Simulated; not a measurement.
# Deformation potentials of CsHS (I4/m) by GW, part 2 of 3

Does the cheap functional get the change of gap under strain right for CsHS (I4/m)?

A semilocal functional, HSE06 and G0W0, plane waves, PAW. Known limits of the many-body steps: not at the basis limit; no spin-orbit coupling; coarse k mesh.

So far. Step 8 (Hydrostatic +2.0 %: G0W0): The gap on the mesh goes from 3.35 eV to 5.21 eV, a correction of +1.87 eV. Between the two edge states, bare exchange in place of the xc potential would open the gap by 7.50 eV, and correlation takes back 5.64 eV. Step 9 (Hydrostatic +2.0 %: HSE06): The gap stands +1.09 eV against PBE.

### Step 11. Hydrostatic +1.5 %: PBE

input.yaml reads:

```yaml
crystal:
  lattice:
    - [-4.2172858261, 4.2172858261, 4.6501658427]
    - [4.2172858261, -4.2172858261, 4.6501658427]
    - [4.2172858261, 4.2172858261, -4.6501658427]
  atoms:
    - { symbol: Cs, position: [0.25, 0.75, 0.5] }
    - { symbol: Cs, position: [0.269617811, 0.269617811, 0.0] }
    - { symbol: Cs, position: [0.730382189, 0.730382189, 0.0] }
    - { symbol: Cs, position: [0.75, 0.25, 0.5] }
    - { symbol: H, position: [0.0888802695, 0.2386354995, 0.327515769] }
    - { symbol: H, position: [0.2386354995, 0.9111197305, 0.14975523] }
    - { symbol: H, position: [0.7613645005, 0.0888802695, 0.85024477] }
    - { symbol: H, position: [0.9111197305, 0.7613645005, 0.672484231] }
    - { symbol: S, position: [0.2367764014, 0.7493696901, 0.9861460915] }
    - { symbol: S, position: [0.2506303099, 0.2367764014, 0.4874067113] }
    - { symbol: S, position: [0.7493696901, 0.7632235986, 0.5125932887] }
    - { symbol: S, position: [0.7632235986, 0.2506303099, 0.0138539085] }
kpoints:
  mp_grid: { grid: [4, 4, 4] }
  band_path:
    path:
      - [0.0, 0.0, 0.0]
      - [0.0, 0.0, 0.5]
      - [0.25, 0.25, 0.25]
      - [0.0, 0.5, 0.0]
      - [0.5, 0.5, -0.5]
      - [0.45562182, 0.54437818, -0.45562182]
      - [-0.45562182, 0.45562182, 0.45562182]
      - [-0.41124364, 0.41124364, 0.5]
    npoints: 1
hamiltonian:
  xc: pbe
  pseudopotentials: { kind: paw, paw: { folder: soft_1 } }
scf:
  occupations: { method: fermi_dirac, width: 0.02 }
  n_extra_bands: 8
output:
  eigenvalues: true
  forces: true
  stress: true
```

Run with:

```bash
dft run input.yaml --threads 2 --pin off --max-ram 92160MiB --backend cuda --events-out ev --progress --plain --runs-dir out --devices 1 --max-vram 13GiB
```

It took 11 s on 1 × NVIDIA H100 80GB HBM3 (shared by 6 runs) with 2 threads of AMD EPYC 7R13 (Zen 3), shared host; peak memory 0.99 GiB; 6 s of CPU time.

Numbers from this step:

- pressure: -0.09097 GPa
- gap: 3.407 eV
- valence top at: Γ
- conduction bottom at: Γ
- least direct gap: 3.407 eV

The gap is direct, at Γ.

### Step 12. Hydrostatic +1.5 %: G0W0

This step: G0W0 on PBE, plane waves, PAW; PAW set soft_1.

input.yaml, the sections that differ from step 11:

```yaml
kpoints:
  mp_grid: { grid: [2, 2, 2] }
scf:
  occupations: { method: fixed }
gw:
  n_empty_bands: 1064
  ecut_chi: 130.0
  qp_bands: [v4, c4]
  qp_kpoints: band_edges
  screening: { model: contour_deformation }
# crystal, hamiltonian: as in step 11
# output: removed
```

Wall time 22 s (1 × NVIDIA H100 80GB HBM3 (shared by 6 runs) with 2 threads); peak memory 2.4 GiB.

Numbers from this step:

```
bands summed                                 : 1096
RPA ε∞ on this mesh (eigenvalues)            : 3.173, 3.273, 3.273
plane waves in the screening matrix          : 1081
G0W0 gap on the mesh                         : 5.262 eV
k of the valence top                         : 0, 0, 0
k of the conduction bottom                   : 0, 0, 0
starting gap on the mesh                     : 3.398 eV
least direct G0W0 gap on the computed points : 5.262 eV
```

The gap on the mesh goes from 3.40 eV to 5.26 eV, a correction of +1.86 eV. Between the two edge states, bare exchange in place of the xc potential would open the gap by 7.54 eV, and correlation takes back 5.67 eV.

### Step 13. Hydrostatic +1.5 %: HSE06

This step: DFT, HSE06, plane waves, PAW; PAW set soft_1.

Changes to input.yaml since step 12:

```diff
@@ -20,4 +20,15 @@
   mp_grid: { grid: [2, 2, 2] }
+  band_path:
+    path:
+      - [0.0, 0.0, 0.0]
+      - [0.0, 0.0, 0.5]
+      - [0.25, 0.25, 0.25]
+      - [0.0, 0.5, 0.0]
+      - [0.5, 0.5, -0.5]
+      - [0.45562182, 0.54437818, -0.45562182]
+      - [-0.45562182, 0.45562182, 0.45562182]
+      - [-0.41124364, 0.41124364, 0.5]
+    npoints: 1
 hamiltonian:
-  xc: pbe
+  xc: hse06
   pseudopotentials: { kind: paw, paw: { folder: soft_1 } }
@@ -25,7 +36,4 @@
   occupations: { method: fixed }
-gw:
-  n_empty_bands: 1064
-  ecut_chi: 130.0
-  qp_bands: [v4, c4]
-  qp_kpoints: band_edges
-  screening: { model: contour_deformation }
+  n_extra_bands: 8
+output:
+  eigenvalues: true
```

Wall time 29 s (1 × NVIDIA H100 80GB HBM3 (shared by 6 runs) with 2 threads); peak memory 1.1 GiB.

This step gave:

```
gap                  : 4.506 eV
valence top at       : Γ
conduction bottom at : Γ
least direct gap     : 4.506 eV
```

The gap stands +1.10 eV against PBE.

### Step 14. Uniaxial along z +2.0 %: relaxing the ions

This step: DFT, PBE, plane waves, PAW; PAW set soft_1.

The cell differs from the one that the last finished run ended in (a 7.563 → 7.508 Å, b 7.563 → 7.508 Å, c 7.563 → 7.508 Å, α 112.2 → 112.8°, β 112.2 → 112.8°, γ 104.1 → 103.0°).

input.yaml reads:

```yaml
crystal:
  lattice:
    - [-4.154961405, 4.154961405, 4.6730730636]
    - [4.154961405, -4.154961405, 4.6730730636]
    - [4.154961405, 4.154961405, -4.6730730636]
  atoms:
    - { symbol: Cs, position: [0.25, 0.75, 0.5] }
    - { symbol: Cs, position: [0.2702754594, 0.2702754594, 0.0] }
    - { symbol: Cs, position: [0.7297245406, 0.7297245406, 0.0] }
    - { symbol: Cs, position: [0.75, 0.25, 0.5] }
    - { symbol: H, position: [0.08453739, 0.2386240677, 0.3231614578] }
    - { symbol: H, position: [0.2386240677, 0.91546261, 0.1540866777] }
    - { symbol: H, position: [0.7613759323, 0.08453739, 0.8459133223] }
    - { symbol: H, position: [0.91546261, 0.7613759323, 0.6768385422] }
    - { symbol: S, position: [0.23749377, 0.7510978029, 0.9885915729] }
    - { symbol: S, position: [0.2489021971, 0.23749377, 0.4863959671] }
    - { symbol: S, position: [0.7510978029, 0.76250623, 0.5136040329] }
    - { symbol: S, position: [0.76250623, 0.2489021971, 0.0114084271] }
kpoints:
  mp_grid: { grid: [4, 4, 4] }
hamiltonian:
  xc: pbe
  pseudopotentials: { kind: paw, paw: { folder: soft_1 } }
scf:
  occupations: { method: fermi_dirac, width: 0.02 }
relax:
  f_tol: 0.01
output:
  write_density: true
  write_potential: true
  elf: true
  volumetric_format: npy
```

It took 11 s on 1 × NVIDIA H100 80GB HBM3 (shared by 6 runs) with 2 threads; peak memory 1.1 GiB.

Step by step:

| step | energy less that of the first step (eV) | largest force component (eV/Å) |
| --- | --- | --- |
| 1 | 0.0000 | 0.0135 |
| 2 | -0.0002 | 0.0066 |

Forces are held to the 8 operations that the run works with; a distortion that breaks them can't arise in this run.

Final coordinates:

```cif
data_structure
_symmetry_space_group_name_H-M 'P 1'
_symmetry_Int_Tables_number 1
_cell_length_a 7.5077
_cell_length_b 7.5077
_cell_length_c 7.5077
_cell_angle_alpha 112.795
_cell_angle_beta 112.795
_cell_angle_gamma 103.011
_cell_volume 322.70
loop_
_atom_site_label
_atom_site_type_symbol
_atom_site_fract_x
_atom_site_fract_y
_atom_site_fract_z
_atom_site_occupancy
Cs1 Cs 0.25000 0.75000 0.50000 1
Cs2 Cs 0.26988 0.26988 0.00000 1
Cs3 Cs 0.73012 0.73012 0.00000 1
Cs4 Cs 0.75000 0.25000 0.50000 1
H5 H 0.08541 0.23889 0.32429 1
H6 H 0.23889 0.91459 0.15348 1
H7 H 0.76111 0.08541 0.84652 1
H8 H 0.91459 0.76111 0.67571 1
S9 S 0.23794 0.75021 0.98815 1
S10 S 0.24979 0.23794 0.48773 1
S11 S 0.75021 0.76206 0.51227 1
S12 S 0.76206 0.24979 0.01185 1
```

### Step 15. Uniaxial along z +2.0 %: PBE

input.yaml reads:

```yaml
crystal:
  lattice:
    - [-4.154961405, 4.154961405, 4.6730730636]
    - [4.154961405, -4.154961405, 4.6730730636]
    - [4.154961405, 4.154961405, -4.6730730636]
  atoms:
    - { symbol: Cs, position: [0.25, 0.75, 0.5] }
    - { symbol: Cs, position: [0.2698770169, 0.2698770169, 0.0] }
    - { symbol: Cs, position: [0.7301229831, 0.7301229831, 0.0] }
    - { symbol: Cs, position: [0.75, 0.25, 0.5] }
    - { symbol: H, position: [0.0854092466, 0.2388853167, 0.3242945634] }
    - { symbol: H, position: [0.2388853167, 0.9145907534, 0.1534760701] }
    - { symbol: H, position: [0.7611146833, 0.0854092466, 0.8465239299] }
    - { symbol: H, position: [0.9145907534, 0.7611146833, 0.6757054366] }
    - { symbol: S, position: [0.2379397084, 0.7502101213, 0.9881498297] }
    - { symbol: S, position: [0.2497898787, 0.2379397084, 0.4877295871] }
    - { symbol: S, position: [0.7502101213, 0.7620602916, 0.5122704129] }
    - { symbol: S, position: [0.7620602916, 0.2497898787, 0.0118501703] }
kpoints:
  mp_grid: { grid: [4, 4, 4] }
  band_path:
    path:
      - [0.0, 0.0, 0.0]
      - [0.0, 0.0, 0.5]
      - [0.25, 0.25, 0.25]
      - [0.0, 0.5, 0.0]
      - [0.5, 0.5, -0.5]
      - [0.45562182, 0.54437818, -0.45562182]
      - [-0.45562182, 0.45562182, 0.45562182]
      - [-0.41124364, 0.41124364, 0.5]
    npoints: 1
hamiltonian:
  xc: pbe
  pseudopotentials: { kind: paw, paw: { folder: soft_1 } }
scf:
  occupations: { method: fermi_dirac, width: 0.02 }
  n_extra_bands: 8
output:
  eigenvalues: true
  forces: true
  stress: true
  write_density: true
  write_potential: true
  elf: true
  volumetric_format: npy
```

It took 8.6 s on 1 × NVIDIA H100 80GB HBM3 (shared by 6 runs) with 2 threads; peak memory 1.1 GiB.

This step gave:

```yaml
pressure: 0.1936 GPa
gap: 3.544 eV
valence_top_at: Γ
conduction_bottom_at: Γ
least_direct_gap: 3.544 eV
```

The gap is direct, at Γ.

### Step 16. Uniaxial along z +2.0 %: G0W0

This step: G0W0 on PBE, plane waves, PAW; PAW set soft_1.

input.yaml, the sections that differ from step 15:

```yaml
kpoints:
  mp_grid: { grid: [2, 2, 2] }
scf:
  occupations: { method: fixed }
gw:
  n_empty_bands: 1064
  ecut_chi: 130.0
  qp_bands: [v4, c4]
  qp_kpoints: band_edges
  screening: { model: contour_deformation }
# crystal, hamiltonian: as in step 15
# output: removed
```

Elapsed: 33 s, on 1 × NVIDIA H100 80GB HBM3 (shared by 6 runs) with 2 threads; peak memory 2.5 GiB.

This step gave:

```
bands summed                                 : 1096
RPA ε∞ on this mesh (eigenvalues)            : 3.249, 3.361, 3.361
plane waves in the screening matrix          : 1049
G0W0 gap on the mesh                         : 5.379 eV
k of the valence top                         : 0, 0, 0
k of the conduction bottom                   : 0, 0, 0
starting gap on the mesh                     : 3.535 eV
least direct G0W0 gap on the computed points : 5.379 eV
```

The gap on the mesh goes from 3.54 eV to 5.38 eV, a correction of +1.84 eV. Between the two edge states, bare exchange in place of the xc potential would open the gap by 7.58 eV, and correlation takes back 5.74 eV.

### Step 17. Uniaxial along z +2.0 %: HSE06

This step: DFT, HSE06, plane waves, PAW; PAW set soft_1.

Changes to input.yaml since step 16:

```diff
@@ -20,4 +20,15 @@
   mp_grid: { grid: [2, 2, 2] }
+  band_path:
+    path:
+      - [0.0, 0.0, 0.0]
+      - [0.0, 0.0, 0.5]
+      - [0.25, 0.25, 0.25]
+      - [0.0, 0.5, 0.0]
+      - [0.5, 0.5, -0.5]
+      - [0.45562182, 0.54437818, -0.45562182]
+      - [-0.45562182, 0.45562182, 0.45562182]
+      - [-0.41124364, 0.41124364, 0.5]
+    npoints: 1
 hamiltonian:
-  xc: pbe
+  xc: hse06
   pseudopotentials: { kind: paw, paw: { folder: soft_1 } }
@@ -25,7 +36,4 @@
   occupations: { method: fixed }
-gw:
-  n_empty_bands: 1064
-  ecut_chi: 130.0
-  qp_bands: [v4, c4]
-  qp_kpoints: band_edges
-  screening: { model: contour_deformation }
+  n_extra_bands: 8
+output:
+  eigenvalues: true
```

Run time: 26 s. Hardware: 1 × NVIDIA H100 80GB HBM3 (shared by 6 runs) with 2 threads; peak memory 1.1 GiB; 34 s of CPU time.

Numbers from this step:

* gap: 4.633 eV
* valence top at: Γ
* conduction bottom at: Γ
* least direct gap: 4.633 eV

The gap stands +1.09 eV against PBE.

### Step 18. Biaxial in xy +2.0 %: relaxing the ions

This step: DFT, PBE, plane waves, PAW; PAW set soft_1.

The cell differs from the one that the last finished run ended in (a 7.508 → 7.544 Å, b 7.508 → 7.544 Å, c 7.508 → 7.544 Å, α 112.8 → 111.6°, β 112.8 → 111.6°, γ 103.0 → 105.2°).

input.yaml reads:

```yaml
crystal:
  lattice:
    - [-4.2380606331, 4.2380606331, 4.58144418]
    - [4.2380606331, -4.2380606331, 4.58144418]
    - [4.2380606331, 4.2380606331, -4.58144418]
  atoms:
    - { symbol: Cs, position: [0.25, 0.75, 0.5] }
    - { symbol: Cs, position: [0.2702754594, 0.2702754594, 0.0] }
    - { symbol: Cs, position: [0.7297245406, 0.7297245406, 0.0] }
    - { symbol: Cs, position: [0.75, 0.25, 0.5] }
    - { symbol: H, position: [0.08453739, 0.2386240677, 0.3231614578] }
    - { symbol: H, position: [0.2386240677, 0.91546261, 0.1540866777] }
    - { symbol: H, position: [0.7613759323, 0.08453739, 0.8459133223] }
    - { symbol: H, position: [0.91546261, 0.7613759323, 0.6768385422] }
    - { symbol: S, position: [0.23749377, 0.7510978029, 0.9885915729] }
    - { symbol: S, position: [0.2489021971, 0.23749377, 0.4863959671] }
    - { symbol: S, position: [0.7510978029, 0.76250623, 0.5136040329] }
    - { symbol: S, position: [0.76250623, 0.2489021971, 0.0114084271] }
kpoints:
  mp_grid: { grid: [4, 4, 4] }
hamiltonian:
  xc: pbe
  pseudopotentials: { kind: paw, paw: { folder: soft_1 } }
scf:
  occupations: { method: fermi_dirac, width: 0.02 }
relax:
  f_tol: 0.01
output:
  write_density: true
  write_potential: true
  elf: true
  volumetric_format: npy
```

Elapsed: 14 s, on 1 × NVIDIA H100 80GB HBM3 (shared by 6 runs) with 2 threads; peak memory 1.1 GiB.

Relaxation path:

| step | energy less that of the first step (eV) | largest force component (eV/Å) |
| --- | --- | --- |
| 1 | 0.0000 | 0.5785 |
| 2 | -0.0272 | 0.2617 |
| 3 | -0.0346 | 0.0231 |
| 4 | -0.0348 | 0.0085 |

The run keeps the 8 symmetry operations that it works with, so distortions that break them were not tested.

The atoms that moved most (Å):

| atom | dx | dy | dz | length |
| --- | --- | --- | --- | --- |
| H7 | 0.040 | 0.000 | 0.000 | 0.040 |
| H8 | 0.000 | -0.040 | 0.000 | 0.040 |
| H5 | 0.000 | 0.040 | 0.000 | 0.040 |
| H6 | -0.040 | 0.000 | 0.000 | 0.040 |
| S12 | 0.010 | 0.007 | 0.000 | 0.013 |
| S10 | -0.007 | 0.010 | 0.000 | 0.013 |
| S9 | -0.010 | -0.007 | 0.000 | 0.013 |
| S11 | 0.007 | -0.010 | 0.000 | 0.013 |

### Step 19. Biaxial in xy +2.0 %: PBE

input.yaml reads:

```yaml
crystal:
  lattice:
    - [-4.2380606331, 4.2380606331, 4.58144418]
    - [4.2380606331, -4.2380606331, 4.58144418]
    - [4.2380606331, 4.2380606331, -4.58144418]
  atoms:
    - { symbol: Cs, position: [0.25, 0.75, 0.5] }
    - { symbol: Cs, position: [0.2691067391, 0.2691067391, 0.0] }
    - { symbol: Cs, position: [0.7308932609, 0.7308932609, 0.0] }
    - { symbol: Cs, position: [0.75, 0.25, 0.5] }
    - { symbol: H, position: [0.0892303574, 0.2385761946, 0.327806552] }
    - { symbol: H, position: [0.2385761946, 0.9107696426, 0.1493458372] }
    - { symbol: H, position: [0.7614238054, 0.0892303574, 0.8506541628] }
    - { symbol: H, position: [0.9107696426, 0.7614238054, 0.672193448] }
    - { symbol: S, position: [0.2366313961, 0.7498618201, 0.9864932162] }
    - { symbol: S, position: [0.2501381799, 0.2366313961, 0.486769576] }
    - { symbol: S, position: [0.7498618201, 0.7633686039, 0.513230424] }
    - { symbol: S, position: [0.7633686039, 0.2501381799, 0.0135067838] }
kpoints:
  mp_grid: { grid: [4, 4, 4] }
  band_path:
    path:
      - [0.0, 0.0, 0.0]
      - [0.0, 0.0, 0.5]
      - [0.25, 0.25, 0.25]
      - [0.0, 0.5, 0.0]
      - [0.5, 0.5, -0.5]
      - [0.45562182, 0.54437818, -0.45562182]
      - [-0.45562182, 0.45562182, 0.45562182]
      - [-0.41124364, 0.41124364, 0.5]
    npoints: 1
hamiltonian:
  xc: pbe
  pseudopotentials: { kind: paw, paw: { folder: soft_1 } }
scf:
  occupations: { method: fermi_dirac, width: 0.02 }
  n_extra_bands: 8
output:
  eigenvalues: true
  forces: true
  stress: true
```

Elapsed: 9 s, on 1 × NVIDIA H100 80GB HBM3 (shared by 6 runs) with 2 threads; peak memory 0.99 GiB; 6.5 s of CPU time.

This step gave:

* pressure: -0.007666 GPa
* gap: 3.367 eV
* valence top at: Γ
* conduction bottom at: Γ
* least direct gap: 3.367 eV

The gap is direct, at Γ.

### Step 20. Biaxial in xy +2.0 %: G0W0

This step: G0W0 on PBE, plane waves, PAW; PAW set soft_1.

input.yaml, the sections that differ from step 19:

```yaml
kpoints:
  mp_grid: { grid: [2, 2, 2] }
scf:
  occupations: { method: fixed }
gw:
  n_empty_bands: 1064
  ecut_chi: 130.0
  qp_bands: [v4, c4]
  qp_kpoints: band_edges
  screening: { model: contour_deformation }
# crystal, hamiltonian: as in step 19
# output: removed
```

Elapsed: 36 s, on 1 × NVIDIA H100 80GB HBM3 (shared by 6 runs) with 2 threads; peak memory 2.4 GiB.

Numbers from this step:

```yaml
bands_summed: 1096
rpa_eps_infinity_on_this_mesh_eigenvalues: 3.168, 3.282, 3.282
plane_waves_in_the_screening_matrix: 1089
g0w0_gap_on_the_mesh: 5.235 eV
k_of_the_valence_top: 0, 0, 0
k_of_the_conduction_bottom: 0, 0, 0
starting_gap_on_the_mesh: 3.359 eV
least_direct_g0w0_gap_on_the_computed_points: 5.235 eV
```

The gap on the mesh goes from 3.36 eV to 5.23 eV, a correction of +1.88 eV. Between the two edge states, bare exchange in place of the xc potential would open the gap by 7.55 eV, and correlation takes back 5.68 eV.

### Step 21. Biaxial in xy +2.0 %: HSE06

This step: DFT, HSE06, plane waves, PAW; PAW set soft_1.

Changes to input.yaml since step 20:

```diff
@@ -20,4 +20,15 @@
   mp_grid: { grid: [2, 2, 2] }
+  band_path:
+    path:
+      - [0.0, 0.0, 0.0]
+      - [0.0, 0.0, 0.5]
+      - [0.25, 0.25, 0.25]
+      - [0.0, 0.5, 0.0]
+      - [0.5, 0.5, -0.5]
+      - [0.45562182, 0.54437818, -0.45562182]
+      - [-0.45562182, 0.45562182, 0.45562182]
+      - [-0.41124364, 0.41124364, 0.5]
+    npoints: 1
 hamiltonian:
-  xc: pbe
+  xc: hse06
   pseudopotentials: { kind: paw, paw: { folder: soft_1 } }
@@ -25,7 +36,4 @@
   occupations: { method: fixed }
-gw:
-  n_empty_bands: 1064
-  ecut_chi: 130.0
-  qp_bands: [v4, c4]
-  qp_kpoints: band_edges
-  screening: { model: contour_deformation }
+  n_extra_bands: 8
+output:
+  eigenvalues: true
```

Elapsed: 33 s, on 1 × NVIDIA H100 80GB HBM3 (shared by 6 runs) with 2 threads; peak memory 1.1 GiB.

This step gave:

- gap: 4.470 eV
- valence top at: Γ
- conduction bottom at: Γ
- least direct gap: 4.470 eV

The gap stands +1.10 eV against PBE.

(Continued in part 3 of 3.)

[Paths, hosts, dates, memory and timing lines, banners, echoed tables and standing remarks are left out of the program output.]

[Logs are printed without paths, hosts, clocks, repeated set-up lines and the standing remarks that a program may print on its own settings, such as how far it seeks lower states.]

[Runs of the session that timed out or met a known fault of the program may be left out.]

[Cells called generated may have been cut or substituted from an entry of the Crystallography Open Database or the Materials Project.]

[Hosts, paths, dates, database ids (printed as entryN), source tags and the programs' standing remarks are cut or masked in the printed files.]
